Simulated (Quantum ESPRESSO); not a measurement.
**ZnSe (Stilleite) under uniaxial strain along [100]**

How do the gap, the valleys and the masses of ZnSe (Stilleite) change under stress along [100]? The cell was relaxed beforehand at this level; its volume lies 3.5 % over that of the starting entry.

Main program and level: Quantum ESPRESSO 7.5; DFT PBE, spin-orbit coupling, plane waves, PseudoDojo fully relativistic norm-conserving pseudopotentials, table fr-pbe-0.4-standard.

### Step 1. The structure

It takes space group F-43m (No. 216, cubic). The conventional cell has a = 5.732 Å, b = 5.732 Å, c = 5.732 Å, α = 90.00°, β = 90.00°, γ = 90.00°. Zn has 4 Se at 2.48 Å nearest. Nearest to Se lie 4 Zn at 2.48 Å. Farther neighbours and most contacts between anions are not listed.

### Step 2. Ground state

The ground state of the cell from which the strained cells are made.

scf.in

```
&control
   calculation = 'scf'
   prefix = 'x'
   outdir = './tmp'
   pseudo_dir = './pseudo'
   tprnfor = .true.
   tstress = .true.
/
&system
   ibrav = 0
   nat = 2
   ntyp = 2
   ecutwfc = 86.0
   occupations = 'fixed'
   nbnd = 40
   noncolin = .true.
   lspinorb = .true.
/
&electrons
   conv_thr = 1.0d-12
   mixing_beta = 0.7
   electron_maxstep = 100
/
ATOMIC_SPECIES
 Zn     65.3800  Zn.upf
 Se     78.9710  Se.upf
CELL_PARAMETERS angstrom
     0.000000000    2.866109045    2.866109045
     2.866109045    0.000000000    2.866109045
     2.866109045    2.866109045    0.000000000
ATOMIC_POSITIONS crystal
 Zn     0.000000000   0.000000000   0.000000000
 Se     0.750000000   0.750000000   0.750000000
K_POINTS automatic
 6 6 6 0 0 0
```

Launch:

```console
OMP_NUM_THREADS=1 mpirun -n 4 pw.x -nk 4 -in scf.in > scf.out
```

The log of the run:

```text
Program PWSCF v.7.5

     This program is part of the open-source Quantum ESPRESSO suite
     for quantum simulation of materials; please cite
         "P. Giannozzi et al., J. Phys.:Condens. Matter 21 395502 (2009);
         "P. Giannozzi et al., J. Phys.:Condens. Matter 29 465901 (2017);
         "P. Giannozzi et al., J. Chem. Phys. 152 154105 (2020);
     in publications or presentations arising from this work. More details at

     Message from routine setup:
[...]
Total force =     0.000000     Total SCF correction =     0.000000

     Computing stress (Cartesian axis) and pressure

          total   stress  (Ry/bohr**3)                   (kbar)     P=        0.11
   0.00000075  -0.00000000  -0.00000000            0.11       -0.00       -0.00
  -0.00000000   0.00000075   0.00000000           -0.00        0.11        0.00
  -0.00000000   0.00000000   0.00000075           -0.00        0.00        0.11

     Writing all to output data dir ./tmp/x.save/ :
     XML data file, charge density, pseudopotentials, collected wavefunctions

   JOB DONE.
[key lines of the parts left out:]
!    total energy              =    -660.56628567 Ry
convergence has been achieved in  11 iterations
```

Wall time 29 s (4 MPI ranks of Arm Neoverse V2, shared host); peak memory 0.17 GiB.

This step gave:

- free energy: -8987.4622 eV
- energy per atom: -4493.7311 eV
- volume per atom: 23.54 Å³
- pressure: 0.01100 GPa
- gap on the ground-state mesh: 1.030 eV

At this level the gap is 1.03 eV on the k-mesh of the self-consistent run, which can miss the band edges.

### Step 3. Cell, strain +0 %

The unstrained member of the series.

scf.in: that of step 2 with these lines changed.

```diff
@@ -13,4 +13,5 @@
    ecutwfc = 86.0
-   occupations = 'fixed'
-   nbnd = 40
+   occupations = 'smearing'
+   smearing = 'gaussian'
+   degauss = 0.001
    noncolin = .true.
@@ -19,3 +20,3 @@
 &electrons
-   conv_thr = 1.0d-12
+   conv_thr = 1.0d-10
    mixing_beta = 0.7
```

The log of the run:

```text
[banner, memory and clock lines left out]
Program PWSCF v.7.5

     Message from routine setup:
     using ibrav=0 with symmetry is DISCOURAGED, use correct ibrav instead

     G-vector sticks info

     bravais-lattice index     =            0
     lattice parameter (alat)  =       7.6596  a.u.
     unit-cell volume          =     317.7640 (a.u.)^3
     number of atoms/cell      =            2
     number of atomic types    =            2
[...]
Total force =     0.000000     Total SCF correction =     0.000000

     Computing stress (Cartesian axis) and pressure

          total   stress  (Ry/bohr**3)                   (kbar)     P=        0.12
   0.00000082  -0.00000000  -0.00000000            0.12       -0.00       -0.00
  -0.00000000   0.00000082   0.00000000           -0.00        0.12        0.00
  -0.00000000  -0.00000000   0.00000082           -0.00       -0.00        0.12

     XML data file, charge density, pseudopotentials, collected wavefunctions
[key lines of the parts left out:]
!    total energy              =    -660.56628567 Ry
the Fermi energy is     8.3882 ev
convergence has been achieved in   9 iterations
```

It took 26 s on 4 MPI ranks; peak memory 0.17 GiB.

The pressure is 0.01 GPa.

The run ends at a pressure of 0.01 GPa.

### Step 4. Band edges, strain +0 %

The curvature is taken from levels at small steps around each extremum, in 13 directions and at two step lengths.

bands.in

```
&control
  verbosity = 'high'
   calculation = 'bands'
   prefix = 'x'
   outdir = './tmp'
   pseudo_dir = './pseudo'
/
&system
  nbnd = 52
   ibrav = 0
   nat = 2
   ntyp = 2
   ecutwfc = 86.0
   occupations = 'smearing'
   smearing = 'gaussian'
   degauss = 0.001
   noncolin = .true.
   lspinorb = .true.
/
&electrons
  diago_full_acc = .true.
  diago_thr_init = 1.0d-9
   conv_thr = 1.0d-10
   mixing_beta = 0.7
   electron_maxstep = 100
/
ATOMIC_SPECIES
 Zn     65.3800  Zn.upf
 Se     78.9710  Se.upf
CELL_PARAMETERS angstrom
     0.000000000    2.866109045    2.866109045
     2.866109045    0.000000000    2.866109045
     2.866109045    2.866109045    0.000000000
ATOMIC_POSITIONS crystal
 Zn     0.000000000   0.000000000   0.000000000
 Se     0.750000000   0.750000000   0.750000000
K_POINTS crystal
 106
   0.000000000  0.000000000  0.000000000 1
   0.000000000  0.003649243  0.003649243 1
   0.003649243  0.000000000  0.003649243 1
   0.003649243  0.003649243  0.000000000 1
   0.002580405  0.002580405  0.005160809 1
  -0.002580405  0.002580405  0.000000000 1
   0.002580405  0.005160809  0.002580405 1
  -0.002580405  0.000000000  0.002580405 1
      [... 98 more points cut here ...]
```

Launch:

```console
OMP_NUM_THREADS=1 mpirun -n 4 pw.x -nk 4 -in bands.in > bands.out
```

The log of the run:

```text
[banner, memory and clock lines left out]
Program PWSCF v.7.5

     Atomic positions and unit cell read from directory:
     ./tmp/x.save/

     Message from routine setup:
     using ibrav=0 with symmetry is DISCOURAGED, use correct ibrav instead

     G-vector sticks info

     bravais-lattice index     =            0
     lattice parameter (alat)  =       7.6596  a.u.
     unit-cell volume          =     317.7640 (a.u.)^3
     number of atoms/cell      =            2
     number of atomic types    =            2
     number of electrons       =        36.00
[...]
19.2954  19.2954  20.8522  20.8522

          k =-0.0000 0.0000 0.0052 (  4279 PWs)   bands (ev):

  -117.2537-117.2537 -73.4896 -73.4896 -70.4248 -70.4248 -70.4248 -70.4248
[...]
19.2954  19.2954  20.8522  20.8522

     [... levels at further points cut ...]
          k = 0.0112-0.0112-0.0112 (  4282 PWs)   bands (ev):

  -117.2537-117.2537 -73.4896 -73.4896 -70.4248 -70.4248 -70.4248 -70.4248
[...]
7.9743   7.9743   8.0020   8.0033   9.0725   9.0725  13.6053  13.6053
    13.7458  13.7458  13.7517  13.7521  17.7071  17.7071  19.2687  19.2697
    19.2697  19.2711  20.8484  20.8484

     XML data file, pseudopotentials, collected wavefunctions
```

The job ended after 1.7 min (4 MPI ranks; peak memory 0.1 GiB).

Principal masses from central differences at 0.008 and 0.03 1/Å; none where several bands meet, where no mass tensor could be fitted or where the gap at the point is too small for a parabola; 0.04 and 0.08 1/Å away from Γ, extrapolated to zero step, since the plane-wave count jumps with k. Band extrema:

```csv
band,point,k1,k2,k3,valleys in the zone,degeneracy,E - E_VBM (eV),direct gap there (eV),m1 (m_e),m2 (m_e),m3 (m_e),DOS mass of one valley (m_e),conductivity mass (m_e),non-parabolicity (1/eV)
conduction,Γ,0,0,0,1,2,1.03,1.03,0.0875,0.0875,0.0875,0.0875,0.0875,0.92
valence,Γ,0,0,0,1,4,0,1.03,-,-,-,-,-,-
```

The gap is 1.030 eV.

### Step 5. Cell, strain -0.5 %

The strain along the axis is imposed. The two axes across it are adjusted in a few runs until their stresses vanish, with the ions relaxed where symmetry leaves them free; the last run is shown.

The cell differs from the one that the last finished run ended in (α 60.0 → 60.2°; other edges change by under 0.2 %).

scf.in: that of step 3 with these lines changed.

```diff
@@ -28,5 +28,5 @@
 CELL_PARAMETERS angstrom
-     0.000000000    2.866109045    2.866109045
-     2.866109045    0.000000000    2.866109045
-     2.866109045    2.866109045    0.000000000
+     0.000000000    2.871011094    2.872127675
+     2.851778500    0.000000000    2.872127675
+     2.851778500    2.871011094    0.000000000
 ATOMIC_POSITIONS crystal
```

Launch:

```console
OMP_NUM_THREADS=1 mpirun -n 4 pw.x -nk 4 -in scf.in > scf.out
```

The log of the run:

```text
[banner, memory and clock lines left out]
Program PWSCF v.7.5

     Message from routine setup:
     using ibrav=0 with symmetry is DISCOURAGED, use correct ibrav instead

     G-vector sticks info

     bravais-lattice index     =            0
     lattice parameter (alat)  =       7.6742  a.u.
     unit-cell volume          =     317.3811 (a.u.)^3
     number of atoms/cell      =            2
     number of atomic types    =            2
[...]
Total force =     0.000000     Total SCF correction =     0.000000

     Computing stress (Cartesian axis) and pressure

          total   stress  (Ry/bohr**3)                   (kbar)     P=        0.81
   0.00001702   0.00000000  -0.00000000            2.50        0.00       -0.00
   0.00000000   0.00000029   0.00000000            0.00        0.04        0.00
  -0.00000000  -0.00000000  -0.00000070           -0.00       -0.00       -0.10

     XML data file, charge density, pseudopotentials, collected wavefunctions
[key lines of the parts left out:]
!    total energy              =    -660.56627169 Ry
the Fermi energy is     8.4081 ev
convergence has been achieved in   9 iterations
```

It took 75 s on 4 MPI ranks; peak memory 0.21 GiB.

With a free strain of +0.17 % and +0.21 %, built into this cell, the stress on the free axes is gone.

### Step 6. Band edges, strain -0.5 %

bands.in

```
&control
  verbosity = 'high'
   calculation = 'bands'
   prefix = 'x'
   outdir = './tmp'
   pseudo_dir = './pseudo'
/
&system
  nbnd = 52
   ibrav = 0
   nat = 2
   ntyp = 2
   ecutwfc = 86.0
   occupations = 'smearing'
   smearing = 'gaussian'
   degauss = 0.001
   noncolin = .true.
   lspinorb = .true.
/
&electrons
  diago_full_acc = .true.
  diago_thr_init = 1.0d-9
   conv_thr = 1.0d-10
   mixing_beta = 0.7
   electron_maxstep = 100
/
ATOMIC_SPECIES
 Zn     65.3800  Zn.upf
 Se     78.9710  Se.upf
CELL_PARAMETERS angstrom
     0.000000000    2.871011094    2.872127675
     2.851778500    0.000000000    2.872127675
     2.851778500    2.871011094    0.000000000
ATOMIC_POSITIONS crystal
 Zn     0.000000000   0.000000000   0.000000000
 Se     0.750000000   0.750000000   0.750000000
K_POINTS crystal
 106
   0.000000000  0.000000000  0.000000000 1
   0.000000000  0.003630997  0.003630997 1
   0.003655485  0.000000000  0.003655485 1
   0.003656907  0.003656907  0.000000000 1
   0.002584818  0.002567503  0.005152321 1
  -0.002584818  0.002567503 -0.000017315 1
   0.002585823  0.005153326  0.002567503 1
  -0.002585823 -0.000018321  0.002567503 1
      [... 98 more points cut here ...]
```

Launch:

```console
OMP_NUM_THREADS=1 mpirun -n 4 pw.x -nk 4 -in bands.in > bands.out
```

The log of the run:

```text
[banner, memory and clock lines left out]
Program PWSCF v.7.5

     Atomic positions and unit cell read from directory:
     ./tmp/x.save/

     Message from routine setup:
     using ibrav=0 with symmetry is DISCOURAGED, use correct ibrav instead

     G-vector sticks info

     bravais-lattice index     =            0
     lattice parameter (alat)  =       7.6742  a.u.
     unit-cell volume          =     317.3811 (a.u.)^3
     number of atoms/cell      =            2
     number of atomic types    =            2
     number of electrons       =        36.00
[...]
19.3740  19.3745  20.8289  20.8295

          k =-0.0000 0.0000 0.0052 (  4283 PWs)   bands (ev):

  -117.2384-117.2384 -73.4743 -73.4743 -70.4099 -70.4099 -70.4091 -70.4091
[...]
19.3742  19.3747  20.8300  20.8305

     [... levels at further points cut ...]
          k = 0.0112-0.0112-0.0112 (  4282 PWs)   bands (ev):

  -117.2384-117.2384 -73.4743 -73.4743 -70.4099 -70.4099 -70.4091 -70.4091
[...]
7.9895   7.9905   8.0220   8.0236   9.0947   9.0947  13.6220  13.6243
    13.7623  13.7646  13.7698  13.7703  17.7295  17.7295  19.2291  19.2303
    19.3486  19.3500  20.8335  20.8352

     XML data file, pseudopotentials, collected wavefunctions
```

It took 1.7 min on 4 MPI ranks; peak memory 0.15 GiB; 6.9 min of CPU time.

Principal masses from central differences at 0.008 and 0.03 1/Å; none where several bands meet, where no mass tensor could be fitted or where the gap at the point is too small for a parabola; 0.04 and 0.08 1/Å away from Γ, extrapolated to zero step, since the plane-wave count jumps with k; none for the valence maximum, since another band lies close below it and the curvature changes within a few kT or between the two step lengths. Band extrema:

```csv
band,point,k1,k2,k3,valleys in the zone,degeneracy,E - E_VBM (eV),direct gap there (eV),m1 (m_e),m2 (m_e),m3 (m_e),DOS mass of one valley (m_e),conductivity mass (m_e),non-parabolicity (1/eV)
conduction,Γ,0,0,0,1,2,1.026,1.026,0.0873,0.088,0.088,0.0877,0.0877,0.91
valence,Γ,0,0,0,1,2,0,1.026,-,-,-,-,-,-
```

The gap is 1.026 eV, -4 meV against the first member of the series.

### Step 7. Cell, strain +0.5 %

The cell differs from the one that the last finished run ended in (a 4.061 → 4.046 Å, b 4.047 → 4.060 Å, c 4.047 → 4.060 Å, α 60.2 → 59.8°, β 59.9 → 60.1°, γ 59.9 → 60.1°).

scf.in: that of step 5 with these lines changed.

```diff
@@ -28,5 +28,5 @@
 CELL_PARAMETERS angstrom
-     0.000000000    2.871011094    2.872127675
-     2.851778500    0.000000000    2.872127675
-     2.851778500    2.871011094    0.000000000
+     0.000000000    2.861751929    2.860783684
+     2.880439590    0.000000000    2.860783684
+     2.880439590    2.861751929    0.000000000
 ATOMIC_POSITIONS crystal
```

Launch:

```console
OMP_NUM_THREADS=1 mpirun -n 4 pw.x -nk 4 -in scf.in > scf.out
```

The log of the run:

```text
[banner, memory and clock lines left out]
Program PWSCF v.7.5

     Message from routine setup:
     using ibrav=0 with symmetry is DISCOURAGED, use correct ibrav instead

     G-vector sticks info

     bravais-lattice index     =            0
     lattice parameter (alat)  =       7.6467  a.u.
     unit-cell volume          =     318.2749 (a.u.)^3
     number of atoms/cell      =            2
     number of atomic types    =            2
[...]
Total force =     0.000000     Total SCF correction =     0.000000

     Computing stress (Cartesian axis) and pressure

          total   stress  (Ry/bohr**3)                   (kbar)     P=       -0.81
  -0.00001672  -0.00000000   0.00000000           -2.46       -0.00        0.00
   0.00000000  -0.00000027   0.00000000            0.00       -0.04        0.00
  -0.00000000  -0.00000000   0.00000056           -0.00       -0.00        0.08

     XML data file, charge density, pseudopotentials, collected wavefunctions
[key lines of the parts left out:]
!    total energy              =    -660.56627273 Ry
the Fermi energy is     8.3522 ev
convergence has been achieved in   9 iterations
```

The job ended after 75 s (4 MPI ranks; peak memory 0.21 GiB).

With a free strain of -0.15 % and -0.19 %, built into this cell, the stress on the free axes is gone.

### Step 8. Band edges, strain +0.5 %

bands.in

```
&control
  verbosity = 'high'
   calculation = 'bands'
   prefix = 'x'
   outdir = './tmp'
   pseudo_dir = './pseudo'
/
&system
  nbnd = 52
   ibrav = 0
   nat = 2
   ntyp = 2
   ecutwfc = 86.0
   occupations = 'smearing'
   smearing = 'gaussian'
   degauss = 0.001
   noncolin = .true.
   lspinorb = .true.
/
&electrons
  diago_full_acc = .true.
  diago_thr_init = 1.0d-9
   conv_thr = 1.0d-10
   mixing_beta = 0.7
   electron_maxstep = 100
/
ATOMIC_SPECIES
 Zn     65.3800  Zn.upf
 Se     78.9710  Se.upf
CELL_PARAMETERS angstrom
     0.000000000    2.861751929    2.860783684
     2.880439590    0.000000000    2.860783684
     2.880439590    2.861751929    0.000000000
ATOMIC_POSITIONS crystal
 Zn     0.000000000   0.000000000   0.000000000
 Se     0.750000000   0.750000000   0.750000000
K_POINTS crystal
 106
   0.000000000  0.000000000  0.000000000 1
   0.000000000  0.003667490  0.003667490 1
   0.003643696  0.000000000  0.003643696 1
   0.003642463  0.003642463  0.000000000 1
   0.002576482  0.002593307  0.005169789 1
  -0.002576482  0.002593307  0.000016825 1
   0.002575610  0.005168917  0.002593307 1
  -0.002575610  0.000017697  0.002593307 1
      [... 98 more points cut here ...]
```

Launch:

```console
OMP_NUM_THREADS=1 mpirun -n 4 pw.x -nk 4 -in bands.in > bands.out
```

The log of the run:

```text
[banner, memory and clock lines left out]
Program PWSCF v.7.5

     Atomic positions and unit cell read from directory:
     ./tmp/x.save/

     Message from routine setup:
     using ibrav=0 with symmetry is DISCOURAGED, use correct ibrav instead

     G-vector sticks info

     bravais-lattice index     =            0
     lattice parameter (alat)  =       7.6467  a.u.
     unit-cell volume          =     318.2749 (a.u.)^3
     number of atoms/cell      =            2
     number of atomic types    =            2
     number of electrons       =        36.00
[...]
19.3242  19.3246  20.7430  20.7433

          k =-0.0000 0.0000 0.0052 (  4281 PWs)   bands (ev):

  -117.2743-117.2743 -73.5100 -73.5100 -70.4456 -70.4456 -70.4448 -70.4448
[...]
19.3241  19.3245  20.7430  20.7433

     [... levels at further points cut ...]
          k = 0.0112-0.0112-0.0112 (  4281 PWs)   bands (ev):

  -117.2743-117.2743 -73.5100 -73.5100 -70.4456 -70.4456 -70.4448 -70.4448
[...]
7.9479   7.9492   7.9804   7.9818   9.0425   9.0425  13.5811  13.5833
    13.7215  13.7232  13.7287  13.7294  17.6771  17.6771  19.1824  19.1834
    19.3007  19.3019  20.7570  20.7583

     XML data file, pseudopotentials, collected wavefunctions
```

Run time: 93 s. Hardware: 4 MPI ranks; peak memory 0.15 GiB.

Principal masses from central differences at 0.008 and 0.03 1/Å; none where several bands meet, where no mass tensor could be fitted or where the gap at the point is too small for a parabola; 0.04 and 0.08 1/Å away from Γ, extrapolated to zero step, since the plane-wave count jumps with k; none for the valence maximum, since another band lies close below it and the curvature changes within a few kT or between the two step lengths. Band extrema:

```csv
band,point,k1,k2,k3,valleys in the zone,degeneracy,E - E_VBM (eV),direct gap there (eV),m1 (m_e),m2 (m_e),m3 (m_e),DOS mass of one valley (m_e),conductivity mass (m_e),non-parabolicity (1/eV)
conduction,Γ,0,0,0,1,2,1.015,1.015,0.0869,0.0869,0.0876,0.0872,0.0872,0.92
valence,Γ,0,0,0,1,2,0,1.015,-,-,-,-,-,-
```

The gap is 1.015 eV, -15 meV against the first member of the series.

### Step 9. Cell, strain -1 %

The cell differs from the one that the last finished run ended in (a 4.046 → 4.068 Å, b 4.060 → 4.041 Å, c 4.060 → 4.040 Å, α 59.8 → 60.5°, β 60.1 → 59.8°, γ 60.1 → 59.8°).

scf.in: that of step 7 with these lines changed.

```diff
@@ -28,5 +28,5 @@
 CELL_PARAMETERS angstrom
-     0.000000000    2.861751929    2.860783684
-     2.880439590    0.000000000    2.860783684
-     2.880439590    2.861751929    0.000000000
+     0.000000000    2.876388124    2.877081683
+     2.837447955    0.000000000    2.877081683
+     2.837447955    2.876388124    0.000000000
 ATOMIC_POSITIONS crystal
```

Launch:

```console
OMP_NUM_THREADS=1 mpirun -n 4 pw.x -nk 4 -in scf.in > scf.out
```

The log of the run:

```text
[banner, memory and clock lines left out]
Program PWSCF v.7.5

     Message from routine setup:
     using ibrav=0 with symmetry is DISCOURAGED, use correct ibrav instead

     G-vector sticks info

     bravais-lattice index     =            0
     lattice parameter (alat)  =       7.6880  a.u.
     unit-cell volume          =     316.9233 (a.u.)^3
     number of atoms/cell      =            2
     number of atomic types    =            2
[...]
Total force =     0.000000     Total SCF correction =     0.000000

     Computing stress (Cartesian axis) and pressure

          total   stress  (Ry/bohr**3)                   (kbar)     P=        1.64
   0.00003380   0.00000000   0.00000000            4.97        0.00        0.00
   0.00000000   0.00000018   0.00000000            0.00        0.03        0.00
  -0.00000000   0.00000000  -0.00000045           -0.00        0.00       -0.07

     XML data file, charge density, pseudopotentials, collected wavefunctions
[key lines of the parts left out:]
!    total energy              =    -660.56623074 Ry
the Fermi energy is     8.4389 ev
convergence has been achieved in   9 iterations
```

Elapsed: 75 s, on 4 MPI ranks; peak memory 0.22 GiB.

With a free strain of +0.36 % and +0.38 %, built into this cell, the stress on the free axes is gone.

[end of part 1 of 3]

[Launcher and loader lines and one remark on files are left out of these logs.]

[Logs are printed without paths, hosts, clocks, repeated set-up lines and the standing remarks that a program may print on its own settings, such as how far it seeks lower states.]

[Hosts, paths, dates, database ids (printed as entryN), source tags and the programs' standing remarks are cut or masked in the printed files.]
